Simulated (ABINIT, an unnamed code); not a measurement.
**Quasiparticle gap of KCl (Pm-3m) in ABINIT**

How does a plane-wave GW calculation on KCl (Pm-3m) run from the first input to the gap?

Method: LDA and many-body steps on it, plane waves, in ABINIT 10.8.3.

Report form: the programs' logs are mostly left out.

## Step 1: Starting point

Symmetry: Pm-3m, No. 221, cubic system. The conventional cell has a = 3.839 Å, b = 3.839 Å, c = 3.839 Å, α = 90.00°, β = 90.00°, γ = 90.00°. Nearest to K lie 8 Cl at 3.32 Å. Cl has 8 K at 3.32 Å nearest. Farther neighbours and most contacts between anions are not listed.

The cell and positions are those that the Materials Project relaxed with its own functionals (PBE, PBE+U or r2SCAN), kept fixed. This is not the form that KCl usually takes at ambient conditions.

## Step 2: Ground state

This step: ABINIT 10.8.3; DFT, LDA, plane waves, norm-conserving pseudopotentials.

The ground-state density comes first.

Contents of run.abi:

```
acell 3*1.0 Angstrom
rprim 
  3.839196000000 0.000000000000 0.000000000000
  0.000000000000 3.839196000000 0.000000000000
  0.000000000000 0.000000000000 3.839196000000
ntypat 2
znucl 19 17
natom 2
typat 1 2
xred 
  0.000000000000 0.000000000000 0.000000000000
  0.500000000000 0.500000000000 0.500000000000
pp_dirpath "pseudos"
pseudos "K.upf, Cl.upf"
ecut 32
ngkpt 6 6 6
nshiftk 1
shiftk 0 0 0
kptopt 1
chksymbreak 0
nband 13
occopt 1
tolvrs 1e-10
nstep 60
prtwf 0
optforces 0
optstress 0
indata_prefix "in"
outdata_prefix "out"
tmpdata_prefix "tmp"
```

The run is started by

```bash
> OMP_NUM_THREADS=1 mpirun -n 4 abinit run.abi > log
```

Run time: 8.5 s. Hardware: 4 MPI ranks of Arm Neoverse V1, shared host; peak memory 0.29 GiB.

This step gave:

```
total energy               : -1264.2589 eV
gap                        : 4.364 eV
k of the valence top       : 0.5, 0.5, 0
k of the conduction bottom : 0, 0, 0
least direct gap           : 4.575 eV
```

The gap is indirect, with the least direct gap 0.21 eV higher.

## Step 3: Bands along the symmetry lines

The cheap functional maps the bands first; the places of the edges decide which points the dearer methods must see.

Contents of run.abi:

```
acell 3*1.0 Angstrom
rprim 
  3.839196000000 0.000000000000 0.000000000000
  0.000000000000 3.839196000000 0.000000000000
  0.000000000000 0.000000000000 3.839196000000
ntypat 2
znucl 19 17
natom 2
typat 1 2
xred 
  0.000000000000 0.000000000000 0.000000000000
  0.500000000000 0.500000000000 0.500000000000
pp_dirpath "pseudos"
pseudos "K.upf, Cl.upf"
ecut 32
iscf -2
irdden 1
kptopt 0
nkpt 50
kpt 
  0.00000000 0.00000000 0.00000000
  0.00000000 0.06250000 0.00000000
  0.00000000 0.12500000 0.00000000
  0.00000000 0.18750000 0.00000000
  0.00000000 0.25000000 0.00000000
  0.00000000 0.31250000 0.00000000
  0.00000000 0.37500000 0.00000000
  0.00000000 0.43750000 0.00000000
  0.00000000 0.50000000 0.00000000
  0.06250000 0.50000000 0.00000000
  0.12500000 0.50000000 0.00000000
  0.18750000 0.50000000 0.00000000
  0.25000000 0.50000000 0.00000000
  0.31250000 0.50000000 0.00000000
  0.37500000 0.50000000 0.00000000
  0.43750000 0.50000000 0.00000000
  0.50000000 0.50000000 0.00000000
  0.43750000 0.43750000 0.00000000
  0.37500000 0.37500000 0.00000000
  0.31250000 0.31250000 0.00000000
  0.25000000 0.25000000 0.00000000
  0.18750000 0.18750000 0.00000000
  0.12500000 0.12500000 0.00000000
  0.06250000 0.06250000 0.00000000
  0.00000000 0.00000000 0.00000000
  0.06250000 0.06250000 0.06250000
  0.12500000 0.12500000 0.12500000
  0.18750000 0.18750000 0.18750000
  0.25000000 0.25000000 0.25000000
  0.31250000 0.31250000 0.31250000
  0.37500000 0.37500000 0.37500000
  0.43750000 0.43750000 0.43750000
  0.50000000 0.50000000 0.50000000
  0.43750000 0.50000000 0.43750000
  0.37500000 0.50000000 0.37500000
  0.31250000 0.50000000 0.31250000
  0.25000000 0.50000000 0.25000000
  0.18750000 0.50000000 0.18750000
  0.12500000 0.50000000 0.12500000
  0.06250000 0.50000000 0.06250000
  0.00000000 0.50000000 0.00000000
  0.50000000 0.50000000 0.50000000
  0.50000000 0.50000000 0.43750000
  0.50000000 0.50000000 0.37500000
  0.50000000 0.50000000 0.31250000
  0.50000000 0.50000000 0.25000000
  0.50000000 0.50000000 0.18750000
  0.50000000 0.50000000 0.12500000
  0.50000000 0.50000000 0.06250000
  0.50000000 0.50000000 0.00000000
istwfk *1
nband 15
nbdbuf 2
tolwfr 1e-08
nstep 40
prtwf 0
prtvol 0
indata_prefix "in"
outdata_prefix "out"
tmpdata_prefix "tmp"
```

Elapsed: 14 s, on 4 MPI ranks; peak memory 0.28 GiB; 55 s of CPU time.

This step gave:

- gap: 4.364 eV
- k of the valence top: 0.5, 0.5, 0
- k of the conduction bottom: 0, 0, 0
- least direct gap: 4.575 eV

The gap is 4.364 eV, as in the run before at this level.

The electronic bands at the labelled points (eV, zero at the top of the highest filled band; v1 is the highest filled band, c1 the lowest empty one):

```tsv
point	v4	v3	v2	v1	c1	c2	c3	c4
Γ	-11.30	-0.21	-0.21	-0.21	4.36	6.24	6.24	10.42
halfway	-11.24	-1.15	-0.22	-0.22	5.61	6.74	7.31	10.24
X	-11.16	-1.85	-0.22	-0.22	7.30	7.61	7.90	9.78
halfway	-11.26	-1.55	-0.78	-0.11	6.69	7.29	8.78	9.37
M	-11.24	-1.23	-1.23	0.00	5.81	6.97	8.68	8.68
halfway	-11.21	-1.11	-0.80	-0.17	6.29	7.07	8.09	9.43
Γ	-11.30	-0.21	-0.21	-0.21	4.36	6.24	6.24	10.42
halfway	-11.24	-0.94	-0.82	-0.82	7.17	7.99	7.99	8.72
R	-11.48	-1.37	-1.37	-1.37	8.41	8.41	8.41	9.64
halfway	-11.38	-1.42	-0.84	-0.69	7.28	7.84	8.08	9.31
X	-11.16	-1.85	-0.22	-0.22	7.30	7.61	7.90	9.78
jump to R	-11.48	-1.37	-1.37	-1.37	8.41	8.41	8.41	9.64
halfway	-11.36	-1.30	-1.30	-0.76	6.84	8.35	8.48	8.48
M	-11.24	-1.23	-1.23	0.00	5.81	6.97	8.68	8.68
```

## Step 4: Empty states on the mesh, 4×4×4 mesh, 184 bands

The sums over transitions need many empty states on a uniform mesh; this step solves for them.

Contents of run.abi:

```
acell 3*1.0 Angstrom
rprim 
  3.839196000000 0.000000000000 0.000000000000
  0.000000000000 3.839196000000 0.000000000000
  0.000000000000 0.000000000000 3.839196000000
ntypat 2
znucl 19 17
natom 2
typat 1 2
xred 
  0.000000000000 0.000000000000 0.000000000000
  0.500000000000 0.500000000000 0.500000000000
pp_dirpath "pseudos"
pseudos "K.upf, Cl.upf"
ecut 32
ngkpt 4 4 4
nshiftk 1
shiftk 0 0 0
kptopt 1
chksymbreak 0
irdden 1
istwfk *1
nband 184
prtvol 0
optdriver 6
gwr_task "HDIAGO"
paral_kgb 0
occopt 1
indata_prefix "in"
outdata_prefix "out"
tmpdata_prefix "tmp"
```

It took 80 s on 4 MPI ranks; peak memory 2.6 GiB; 5.3 min of CPU time.

This step gave:

```
gap                                                           : 4.364 eV
k of the valence top                                          : 0.5, 0.5, 0
k of the conduction bottom                                    : 0, 0, 0
least direct gap                                              : 4.575 eV
k points computed                                             : 10
lowest point of the top converged band, above the valence top : 109.9681 eV
```

On this mesh the gap is 4.364 eV.

## Step 5: Screening, 4×4×4 mesh, 176 bands, screening to 217.7 eV

The RPA dielectric matrix is built and inverted for each q.

This step: RPA screening on LDA, plane waves, norm-conserving pseudopotentials.

Changes to run.abi since step 4:

```diff
@@ -20,10 +20,11 @@
 chksymbreak 0
-irdden 1
 istwfk *1
-nband 184
-prtvol 0
-optdriver 6
-gwr_task "HDIAGO"
-paral_kgb 0
 occopt 1
+irdwfk 1
+optdriver 3
+nband 176
+ecuteps 8
+inclvkb 2
+awtr 1
+symchi 1
 indata_prefix "in"
```

Wall time 70 s (4 MPI ranks); peak memory 1.1 GiB; 4.7 min of CPU time.

Numbers from this step:

```
ε∞ with local fields, on this mesh, along the program's q direction : 2.534
the same without local fields                                       : 2.986
plasma frequency                                                    : 19.75 eV
plane waves in the screening matrix                                 : 437
```

Local fields lower ε∞ by 15 %. On a Γ-centred mesh this coarse the value itself is usually too large, while a short band sum pulls it down.

## Step 6: Self-energy, 4×4×4 mesh, 176 bands, screening to 217.7 eV

The self-energy is evaluated for the states that the input lists, and the levels follow from it, in one-shot runs by the linearised quasiparticle equation.

This step: G0W0 on LDA, plane waves, norm-conserving pseudopotentials.

Changes to run.abi since step 5:

```diff
@@ -23,8 +23,17 @@
 irdwfk 1
-optdriver 3
+optdriver 4
 nband 176
+gwcalctyp 0
+ecutsigx 32
+symsigma 1
+nkptgw 2
+kptgw 
+  0.5000000000 0.5000000000 0.0000000000
+  0.0000000000 0.0000000000 0.0000000000
+bdgw 
+  6 10
+  6 11
 ecuteps 8
-inclvkb 2
-awtr 1
-symchi 1
+irdscr 1
+ppmodel 1
 indata_prefix "in"
```

The job ended after 61 s (4 MPI ranks; peak memory 1.4 GiB).

Numbers from this step:

* G0W0 gap on the points computed: 7.545 eV
* starting gap on the mesh: 4.364 eV
* k of the valence top: 0.5, 0.5, 0
* k of the conduction bottom: 0, 0, 0
* Z at the valence top: 0.798
* Z at the conduction bottom: 0.858
* least direct G0W0 gap on the computed points: 7.767 eV

The gap on the mesh goes from 4.36 eV to 7.54 eV, a correction of +3.18 eV.

Limits: finite bands, cutoff and mesh; coarse k mesh. v1 is the top filled band, c1 the lowest empty one. The levels before and after the correction (eV, zero at the valence-band top of each column):

```tsv
	conduction bottom	valence top
Kohn-Sham	4.36	0.00
G0W0	7.54	0.00
```

```tsv
	level	energy (eV)
Kohn-Sham	(0.5 0.5 0) v3-v2	-1.235
Kohn-Sham	(0.5 0.5 0) v1	0.000
Kohn-Sham	(0.5 0.5 0) c1	5.807
Kohn-Sham	(0.5 0.5 0) c2	6.971
Kohn-Sham	Γ v3-v1	-0.211
Kohn-Sham	Γ c1	4.364
Kohn-Sham	Γ c2-c3	6.242
G0W0	(0.5 0.5 0) v3-v2	-1.310
G0W0	(0.5 0.5 0) v1	0.000
G0W0	(0.5 0.5 0) c1	9.301
G0W0	(0.5 0.5 0) c2	10.705
G0W0	Γ v3-v1	-0.222
G0W0	Γ c1	7.545
G0W0	Γ c2-c3	9.928
```

## Step 7: Where the time went

Times are wall times on 4 MPI ranks of Arm Neoverse V1, shared host, good to a factor of about two.

```tsv
step	time	share	memory (GiB)
ground state	8.5 s	4 %	0.29
bands along the symmetry lines	14 s	6 %	0.28
empty states on the mesh	80 s	34 %	2.6
screening	70 s	30 %	1.1
self-energy	61 s	26 %	1.4
```

## Step 8: Outcome

```json
{
 "LDA gap": "4.36 eV, indirect",
 "G0W0 gap on the mesh": "7.54 eV",
 "GW settings": "4×4×4 mesh, 176 bands, screening to 217.7 eV, Godby-Needs plasmon pole",
 "known limits": "not at the basis limit; coarse k mesh"
}
```

**Reading.** G0W0 moves the gap on the mesh from 4.36 eV to 7.54 eV (+3.18 eV), with Z of 0.80 and 0.86 at the edges. Local fields lower the RPA ε∞ on this mesh from 2.99 to 2.53; a Γ-centred mesh this coarse tends to raise both, most where the direct gap is narrow, while a short band sum lowers them. Only 2 of the mesh's irreducible points were corrected, so a valley elsewhere could overtake. Bands and cutoff are finite, so the gap is not at the basis limit. The miss can reach some tenths of an eV and take either sign; the mesh is an error of its own. In the G0W0 run levels were corrected at 2 k points alone, so a gap called «on the mesh» is the least over those, and an edge elsewhere would be missed. The 4×4×4 mesh is coarse for this cell, which bears on the long-range parts of exchange and screening.

[Paths, hosts, dates, memory and timing lines, banners, echoed tables and standing remarks are left out of the program output.]

[Logs are printed without paths, hosts, clocks, repeated set-up lines and the standing remarks that a program may print on its own settings, such as how far it seeks lower states.]

[Runs of the session that timed out or met a known fault of the program may be left out.]

[Hosts, paths, dates, database ids (printed as entryN), source tags and the programs' standing remarks are cut or masked in the printed files.]

[G0W0 gaps are taken among the corrected bands and points alone; a level outside them can change the order at an edge.]

[Where the unnamed code stands beside ABINIT at settings called matched, ABINIT's density can come from a denser mesh and the files from another edition; pairs whose starting gaps differed by over 0.03 eV were left out, so agreement reads better than it is.]
